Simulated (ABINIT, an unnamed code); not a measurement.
# Do two plane-wave codes agree on TePb (Fm-3m)?, part 2 of 2

Aim: repeat a many-body step on TePb (Fm-3m) in a second program.

ABINIT 10.8.3 and the unnamed code; PBE and many-body steps on it, plane waves. Known limits of the many-body steps: not at the basis limit; model gap, bands may invert with spin-orbit coupling; mesh may overstate the screening; no spin-orbit coupling; coarse k mesh.

So far. Step 4 (ABINIT, norm-conserving, Godby-Needs plasmon pole): The gap on the mesh goes from 0.74 eV to 0.93 eV, a correction of +0.19 eV. Step 5 (unnamed code, norm-conserving, Godby-Needs plasmon pole): Against G0W0 in ABINIT (4×4×4 mesh, 268 bands, screening to 247.6 eV, Godby-Needs plasmon pole), the gap moves by +0.011 eV.

**6. The unnamed code, PAW, contour deformation**

This step: G0W0 on PBE, plane waves, PAW.

File input.yaml:

```yaml
crystal:
  lattice:
    - [0.0, 3.231, 3.231]
    - [3.231, 0.0, 3.231]
    - [3.231, 3.231, 0.0]
  atoms:
    - { symbol: Te, position: [0.5, 0.5, 0.5] }
    - { symbol: Pb, position: [0.0, 0.0, 0.0] }
kpoints:
  mp_grid: { grid: [4, 4, 4] }
hamiltonian:
  xc: pbe
scf:
  occupations: { method: fixed }
gw:
  n_empty_bands: 245
  ecut_chi: 247.62
  qp_bands: [v2, c2]
  qp_kpoints: [[0.5, 0.0, 0.0], [0.0, 0.0, 0.0]]
  screening: { model: contour_deformation }
```

The run is started by

```
$ dft run input.yaml --threads 4 --pin off --max-ram 14745MiB --backend cpu --events-out ev --progress --plain --runs-dir out
```

Numbers of over 12 decimals in the logs are rounded to 6 here.

Output:

```text
[...]
Crystal: 2 atoms, lattice volume = 67.459 Å³
Basis set: ecut = 420 eV, 1363 PW (Γ)
Bands: 19, of which v1, the nominal top of the filled ones, is band 15 counted from 1 (14 counted from 0)
Symmetry: 48 space group operations
[...]
k-points: 8 of 64
[...]
SCF iter   1: F=—  HF=-18887.158629 eV  |F-HF|=—  |Δ(HF+E_count)|=         —  Δρ=5.73e-4  dr2=2.01e-4  ethr=1.77e-3  ⟨swp⟩=4.9  Hψ=637  notcnv=0  defer=13
[...]
SCF iter   6: F=-18887.156852 eV  HF=-18887.156852 eV  |F-HF|=1.14e-7  |Δ(HF+E_count)|=   1.30e-7  Δρ=1.11e-5  dr2=9.07e-8  ethr=3.33e-10  ⟨swp⟩=5.1  Hψ=730  notcnv=0
SCF 1 converged in 6 iterations: F = -18887.156852 eV  dr2 = 9.07e-8
[...]
NSCF: frozen V_eff on 8 k-points
G₀W₀ screening: q 1/8
[... further progress lines ...]
[...]
SCF converged after 6 iterations
Free energy (F): -18887.156852 eV
[...]
Internal energy: -18887.156852 eV  (E = F + TS)
E sigma→0 (E₀):  -18887.156852 eV
Fermi energy:    8.702420 eV
[...]
--- Band table (eV; the first three rows and the last of 8) ---
  k-point 0: bands = [... 11 lower, 3.1081, 7.3493, 7.3493, 7.3493, 12.7761, 12.7761, 12.7761, 14.5178]
  k-point 1: bands = [... 11 lower, 1.6917, 7.5128, 7.5128, 8.0447, 10.8218, 11.1516, 11.1516, 14.6605]
  k-point 2: bands = [... 11 lower, 0.1200, 7.8071, 7.8071, 8.7024, 9.4321, 9.9715, 9.9715, 17.0765]
  k-point 7: bands = [... 11 lower, 0.7258, 4.9120, 4.9120, 8.3396, 10.3712, 13.9228, 13.9228, 15.5501]
--- G₀W₀: contour deformation, 7 samples at zero and on the imaginary axis and 1 off it, 64 q-points, 245 empty bands' worth ---
[...]
0    14      7.3493   -15.3420     1.6059   -13.2715  0.7288     6.8778     6.8848  root
     0    15      7.3493   -15.3420     1.6059   -13.2715  0.7288     6.8778     6.8848  root
     0    16     12.7761    -8.3160    -4.6967   -12.9101  0.7220    12.6736    12.6734  root
     0    17     12.7761    -8.3160    -4.6967   -12.9101  0.7220    12.6736    12.6734  root
     2    14      7.8071   -15.6667     1.4099   -13.7664  0.7367     7.3091     7.3167  root
     2    15      8.7024   -15.4124     0.4710   -14.5302  0.7574     8.2875     8.2912  root
     2    16      9.4321    -8.0441    -3.4422   -11.3153  0.7723     9.2617     9.2612  root
     2    17      9.9715    -8.4711    -3.3670   -11.6870  0.7651     9.8208     9.8204  root
```

It took 44 s on 4 threads of Arm Neoverse V1, shared host; peak memory 0.71 GiB; 2.8 min of CPU time.

Numbers from this step:

* G0W0 gap on the points computed: 0.9700 eV
* starting gap on the mesh: 0.7297 eV
* Z at the valence top: 0.7574
* Z at the conduction bottom: 0.7723
* k of the valence top: 0, 0, -0.5
* k of the conduction bottom: 0, 0, -0.5
* gap by the linearised equation: 0.9742 eV

Against G0W0 in ABINIT (4×4×4 mesh, 268 bands, screening to 247.6 eV, Godby-Needs plasmon pole), the gap moves by +0.043 eV.

**7. The unnamed code, norm-conserving, contour deformation**

This step: G0W0 on PBE, plane waves, norm-conserving pseudopotentials.

input.yaml, as its differences from that of step 6:

```diff
@@ -12,2 +12,3 @@
   xc: pbe
+  pseudopotentials: { kind: nc, accuracy: stringent }
 scf:
@@ -20 +21,4 @@
   screening: { model: contour_deformation }
+  pair_densities: pseudo
+basis:
+  ecutwfc: 1061.24
```

Output:

```text
[...]
Crystal: 2 atoms, lattice volume = 67.459 Å³
Basis set: ecut = 1061.24 eV, 5209 PW (Γ)
Bands: 28, of which v1, the nominal top of the filled ones, is band 23 counted from 1 (22 counted from 0)
Symmetry: 48 space group operations
[...]
k-points: 8 of 64
[...]
0    24     14.6599    -7.0718    -4.6876   -11.6111  0.7217    14.5117    14.5115  root
     0    25     14.6599    -7.0718    -4.6876   -11.6111  0.7217    14.5117    14.5115  root
     2    22      9.6927   -14.6365     1.4279   -12.6918  0.7370     9.1671     9.1758  root
     2    23     10.5798   -13.9921     0.5186   -13.0089  0.7573    10.1102    10.1153  root
     2    24     11.3181    -7.1275    -3.4325   -10.3362  0.7724    11.0951    11.0943  root
     2    25     11.8582    -7.4795    -3.3606   -10.6651  0.7653    11.6837    11.6831  root
[key lines of the parts left out:]
SCF converged after 7 iterations
Free energy (F): -13341.813438 eV
Fermi energy:    10.579828 eV
```

The job ended after 81 s (4 threads; peak memory 1.2 GiB).

This step gave:

* G0W0 gap on the points computed: 0.9790 eV
* starting gap on the mesh: 0.7382 eV
* k of the valence top: 0, 0, -0.5
* k of the conduction bottom: 0, 0, -0.5
* gap by the linearised equation: 0.9849 eV

Against G0W0 in the unnamed code (4×4×4 mesh, 260 bands, screening to 247.62 eV, contour deformation), the gap moves by +0.009 eV.

**8. Side by side**

Times are wall times on the hardware named with each run, good to a factor of about two. A run's time includes the screening step that it read.

| run | mesh | bands | screening cutoff (eV) | DFT gap (eV) | gap on the mesh (eV) | direct (eV) | ε∞ used | time |
| --- | --- | --- | --- | --- | --- | --- | --- | --- |
| ABINIT, norm-conserving, Godby-Needs plasmon pole | 4×4×4 | 268 | 247.6 | 0.739 | 0.927 | 0.927 | 38.55 | - |
| unnamed code, norm-conserving, Godby-Needs plasmon pole | 4×4×4 | 268 | 247.62 | 0.738 | 0.938 | - | 38.57 | 57 s |
| unnamed code, PAW, contour deformation | 4×4×4 | 260 | 247.62 | 0.730 | 0.970 | - | 39.05 | 44 s |
| unnamed code, norm-conserving, contour deformation | 4×4×4 | 268 | 247.62 | 0.738 | 0.979 | - | 38.57 | 81 s |

**9. Summary of results**

| Property | Result |
| --- | --- |
| ABINIT, norm-conserving, Godby-Needs plasmon pole | 0.927 eV |
| unnamed code, norm-conserving, Godby-Needs plasmon pole | 0.938 eV |
| unnamed code, PAW, contour deformation | 0.970 eV |
| unnamed code, norm-conserving, contour deformation | 0.979 eV |
| known limits | not at the basis limit; model gap, bands may invert with spin-orbit coupling; mesh may overstate the screening; no spin-orbit coupling; coarse k mesh |

unnamed code, norm-conserving, Godby-Needs plasmon pole lies +0.011 eV from ABINIT, norm-conserving, Godby-Needs plasmon pole; the starts differ by −0.001 eV and the shifts by +0.012 eV. The unnamed code, PAW, contour deformation lies +0.043 eV from ABINIT, norm-conserving, Godby-Needs plasmon pole; the starts differ by −0.009 eV and the shifts by +0.052 eV. The unnamed code solves the quasiparticle equation for its root while ABINIT linearises it; linearised, the unnamed code gives 0.974 eV, +0.047 eV from ABINIT. The unnamed code, norm-conserving, contour deformation lies +0.052 eV from ABINIT, norm-conserving, Godby-Needs plasmon pole; the starts differ by −0.001 eV and the shifts by +0.053 eV. The unnamed code solves the quasiparticle equation for its root while ABINIT linearises it; linearised, the unnamed code gives 0.985 eV, +0.058 eV from ABINIT. Rows with PAW differ in potentials and in the treatment of core-valence exchange; only pairs with norm-conserving files and the same frequency model test the programs themselves. The unnamed code builds its density on the GW mesh itself and its time holds the whole chain; ABINIT read a density from a denser mesh. Bands and cutoff are finite, so the gap is not at the basis limit. The miss can reach some tenths of an eV and take either sign; the mesh is an error of its own. In the G0W0 runs levels were corrected at 2 k points alone, so a gap called «on the mesh» is the least over those, and an edge elsewhere would be missed. The 4×4×4 mesh is coarse for this cell (its supercell is 18 Å along the shortest edge). The RPA ε∞ on it, from the PBE start, is 38.57; such meshes misread the long-range screening, most where the gap is narrow. Where an edge is built on 6p states of lead, bismuth or thallium, scalar-relativistic gaps usually stand too wide, by a few tenths to over one eV. With atoms this heavy and so narrow a gap, spin-orbit coupling can invert the bands. These scalar-relativistic gaps are then model values, not to be set against experiment, and a spin-orbit change taken from DFT can't simply be added. The RPA ε∞ on this mesh reaches over 25; with a narrow direct gap a coarse mesh can overstate it, and the correction is then too small.

[Paths, hosts, dates, memory and timing lines, banners, echoed tables and standing remarks are left out of the program output.]

[Logs are printed without paths, hosts, clocks, repeated set-up lines and the standing remarks that a program may print on its own settings, such as how far it seeks lower states.]

[Runs of the session that timed out or met a known fault of the program may be left out.]

[Hosts, paths, dates, database ids (printed as entryN), source tags and the programs' standing remarks are cut or masked in the printed files.]

[G0W0 gaps are taken among the corrected bands and points alone; a level outside them can change the order at an edge.]

[Where the unnamed code stands beside ABINIT at settings called matched, ABINIT's density can come from a denser mesh and the files from another edition; pairs whose starting gaps differed by over 0.03 eV were left out, so agreement reads better than it is.]
